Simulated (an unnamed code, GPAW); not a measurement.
# Cost against accuracy in the optics of ZrCl (model structure), part 2 of 2

Aim: to see which settings the spectrum of ZrCl (model structure) depends on, and what each costs. The cell was made here by substitution or stacking, whether or not such a phase is known. The cell is first relaxed with the unnamed code.

GPAW 26.7.0; DFT, PBE, plane-wave PAW (GPAW data sets), scalar-relativistic, RPA, optical limit.

So far. Step 3 (Ground state): There are states at the Fermi level within the smearing, so the occupations stay smeared and the carriers get a Drude term. Step 6 (Fewer bands): The most distinct maxima of the absorbance of the free sheet (base run) lie at 1.84, 4.47, 5.61, 7.55 and 7.97 eV, the highest at 7.97 eV.

## (8) A changed input

In this try the input is made faulty on purpose, to show what that does.

File df.py:

```python
from gpaw.response.df import DielectricFunction

df = DielectricFunction('full.gpw', frequencies={'type': 'nonlinear', 'domega0': 0.03, 'omega2': 8},
                        ecut=50,
                        eta=2.0,
                        nbands=60,
                        truncation='2D',
                        rate=0.05,
                        txt='df.txt')
for direction in ['x']:
    df.get_polarizability(xc='RPA', direction=direction, filename=f'df_{direction}.csv')
```

Started as:

```console
> OMP_NUM_THREADS=1 python df.py
```

Numbers of over 12 decimals in the logs are rounded to 6 here.

Log:

```text
Using integrator: PointIntegrator
NonLinearFrequencyDescriptor(from 0.000 to 70.275 eV, 506 points)
Nonperiodic BCs:  [False False  True]
Using integrator: PointIntegrator
NonLinearFrequencyDescriptor(from 0.000 to 70.275 eV, 506 points)
Nonperiodic BCs:  [False False  True]
Using integrator: PointIntegrator

Calculating chi0 body with:
    Ground state adapter containing:
    Number of spins: 1
    Number of kpoints: 900
    Number of irreducible kpoints: 91
    Number of completely occupied states: 18
    Number of partially occupied states: 20

    Linear response parametrization:
    q_c: [0.0, 0.0, 0.0]
    Number of frequency points: 506
    Planewave cutoff: 50.0
    Number of bands: 60
    Number of planewaves: 151
    Broadening (eta): 2.0

Integrating chi0 body.

Symmetries of q_c:
    Direct symmetries (Uq -> q): 6
    Indirect symmetries (TUq -> q): 6
In total 12 allowed symmetries.

91 groups of equivalent kpoints. 89.888889% reduction.

Integral kind: spectral function

Calculating chi0 optical extensions with:
    Ground state adapter containing:
    Number of spins: 1
    Number of kpoints: 900
    Number of irreducible kpoints: 91
    Number of completely occupied states: 18
    Number of partially occupied states: 20

    Linear response parametrization:
    Number of frequency points: 506
    Planewave cutoff: 50.0
    Number of bands: 60
    Number of planewaves: 151
    Broadening (eta): 2.0
Integrating chi0 head and wings.

Symmetries of q_c:
    Direct symmetries (Uq -> q): 6
    Indirect symmetries (TUq -> q): 6
In total 12 allowed symmetries.

91 groups of equivalent kpoints. 89.888889% reduction.

Integral kind: spectral function wings

Calculating drude chi0 with:
    Number of frequency points:506
    Plasma frequency decay rate: 0.05 eV

    Ground state adapter containing:
    Number of spins: 1
    Number of kpoints: 900
    Number of irreducible kpoints: 91
    Number of completely occupied states: 18
    Number of partially occupied states: 20

Symmetries of q_c:
    Direct symmetries (Uq -> q): 6
    Indirect symmetries (TUq -> q): 6
In total 12 allowed symmetries.

91 groups of equivalent kpoints. 89.888889% reduction.

Integral kind: intraband
Plasma frequency:
[[1.7 +0.j 0.  +0.j 0.  +0.j]
 [0.  +0.j 1.7 +0.j 0.  +0.j]
 [0.  +0.j 0.  +0.j 0.02-0.j]]
```

The run finished. A setting was moved off its sound value on purpose, so it serves as a test and not as the result.

The fault put into the input: a broadening of electronvolts.

The base run's input doesn't have this fault.

The absorbance of the free sheet has structure finer than the step of the table below, so its rows give means over 0.5 eV, whole bins alone (the curve runs from 0.305 to 15.0 eV). Peaks (eV: height): sound run 1.84: 14.3, 4.47: 14.5, 5.61: 13.7, 7.55: 14.2, 7.97: 15.4, 8.83: 12.9, 11.87: 13.0; this run 8.96: 9.43.

The runs together. Table of absorbance of the free sheet by photon energy; means over each step:

```
photon energy (eV)  sound run (%)  this run (%)
               1.0           8.53          1.74
               1.5           9.50          2.78
               2.0           11.1          3.87
               2.5           6.32          4.78
               3.0           5.61          5.52
               3.5           4.79          6.18
               4.0           10.1          6.80
               4.5           12.9          7.36
               5.0           11.2          7.81
               5.5           12.9          8.11
               6.0           6.42          8.31
               6.5           5.01          8.51
               7.0           8.34          8.75
               7.5           13.1          9.01
               8.0           13.2          9.24
               8.5           10.8          9.38
               9.0           12.2          9.42
               9.5           10.2          9.38
              10.0           10.5          9.28
              10.5           8.33          9.15
              11.0           7.97          9.04
              11.5           9.18          8.93
              12.0           10.7          8.84
              12.5           8.58          8.73
              13.0           7.91          8.61
              13.5           8.77          8.50
              14.0           8.49          8.40
              14.5           8.09          8.28
```

## (9) Tetrahedron sum

Another way to do the sum over the zone.

Edit df.py of step 8 so:

```diff
@@ -4,5 +4,6 @@
                         ecut=50,
-                        eta=2.0,
+                        eta=0.05,
                         nbands=60,
                         truncation='2D',
+                        integrationmode='tetrahedron integration',
                         rate=0.05,
```

Started as:

```console
> OMP_NUM_THREADS=1 python df.py
```

Log:

```text
Using integrator: TetrahedronIntegrator
NonLinearFrequencyDescriptor(from 0.000 to 70.275 eV, 506 points)
Nonperiodic BCs:  [False False  True]
Using integrator: TetrahedronIntegrator
NonLinearFrequencyDescriptor(from 0.000 to 70.275 eV, 506 points)
Nonperiodic BCs:  [False False  True]
Using integrator: TetrahedronIntegrator

Calculating chi0 body with:
    Ground state adapter containing:
    Number of spins: 1
    Number of kpoints: 900
    Number of irreducible kpoints: 91
    Number of completely occupied states: 18
    Number of partially occupied states: 20

[...]
In total 12 allowed symmetries.

91 groups of equivalent kpoints. 89.888889% reduction.

Calculating drude chi0 with:
    Number of frequency points:506
    Plasma frequency decay rate: 0.05 eV

    Ground state adapter containing:
    Number of spins: 1
    Number of kpoints: 900
    Number of irreducible kpoints: 91
    Number of completely occupied states: 18
    Number of partially occupied states: 20

Symmetries of q_c:
    Direct symmetries (Uq -> q): 6
    Indirect symmetries (TUq -> q): 6
In total 12 allowed symmetries.

91 groups of equivalent kpoints. 89.888889% reduction.

Plasma frequency:
[[1.81+0.j 0.  -0.j 0.  +0.j]
 [0.  -0.j 1.81+0.j 0.  -0.j]
 [0.  +0.j 0.  +0.j 0.03+0.j]]
```

The tetrahedron sum gives smoother curves; where it departs from the point sum, at least one of the two isn't converged on this mesh.

The absorbance of the free sheet has structure finer than the step of the table below, so its rows give means over 0.5 eV, whole bins alone (the curve runs from 0.305 to 15.0 eV). Peaks (eV: height): base run 1.84: 14.3, 4.47: 14.5, 5.61: 13.7, 7.55: 14.2, 7.97: 15.4, 8.83: 12.9, 11.87: 13.0; tetrahedron sum 1.84: 14.5, 4.47: 14.3, 5.56: 13.2, 7.50: 14.3, 7.97: 15.3, 8.89: 13.4, 11.87: 12.5.

The runs together. Table of absorbance of the free sheet by photon energy; means over each step:

| photon energy (eV) | base run (%) | tetrahedron sum (%) |
| --- | --- | --- |
| 1.0 | 8.53 | 8.51 |
| 1.5 | 9.50 | 9.54 |
| 2.0 | 11.1 | 11.3 |
| 2.5 | 6.32 | 6.36 |
| 3.0 | 5.61 | 5.58 |
| 3.5 | 4.79 | 4.77 |
| 4.0 | 10.1 | 10.2 |
| 4.5 | 12.9 | 12.9 |
| 5.0 | 11.2 | 11.1 |
| 5.5 | 12.9 | 12.7 |
| 6.0 | 6.42 | 6.50 |
| 6.5 | 5.01 | 5.04 |
| 7.0 | 8.34 | 8.01 |
| 7.5 | 13.1 | 13.0 |
| 8.0 | 13.2 | 13.2 |
| 8.5 | 10.8 | 11.0 |
| 9.0 | 12.2 | 12.3 |
| 9.5 | 10.2 | 10.2 |
| 10.0 | 10.5 | 10.8 |
| 10.5 | 8.33 | 8.71 |
| 11.0 | 7.97 | 8.26 |
| 11.5 | 9.18 | 9.09 |
| 12.0 | 10.7 | 10.5 |
| 12.5 | 8.58 | 8.50 |
| 13.0 | 7.91 | 8.00 |
| 13.5 | 8.77 | 8.39 |
| 14.0 | 8.49 | 8.33 |
| 14.5 | 8.09 | 7.95 |

## (10) Results

In words: The carriers' damping of 0.05 eV is typed, not computed; it shapes the response at the lowest energies. The run has no spin polarisation; magnetic order or correlation, untested here, could change the spectrum. GPAW gives the polarisability directly, with the Coulomb interaction cut off across the sheet. In this version of GPAW the matrix elements of the optical limit are incomplete, which can lower ε − 1 by up to a tenth where first-row anions or d states rule, and shift it by more in d metals. GPAW's carrier term has the form −ωp²/(ω + i·rate)², which damps like twice the rate and fails at low energy, so the curves leave the lowest energies out. In the base run the sum runs over mesh points 0.07 Å⁻¹ apart with no interpolation, so peaks are partly noise of the mesh, and the Drude plasma energy, a sum over the Fermi surface, isn't converged.

[Machine, clock and banner lines and Python warnings are left out of the logs.]

[Logs are printed without paths, hosts, clocks, repeated set-up lines and the standing remarks that a program may print on its own settings, such as how far it seeks lower states.]

[Hosts, paths, dates, database ids (printed as entryN), source tags and the programs' standing remarks are cut or masked in the printed files.]
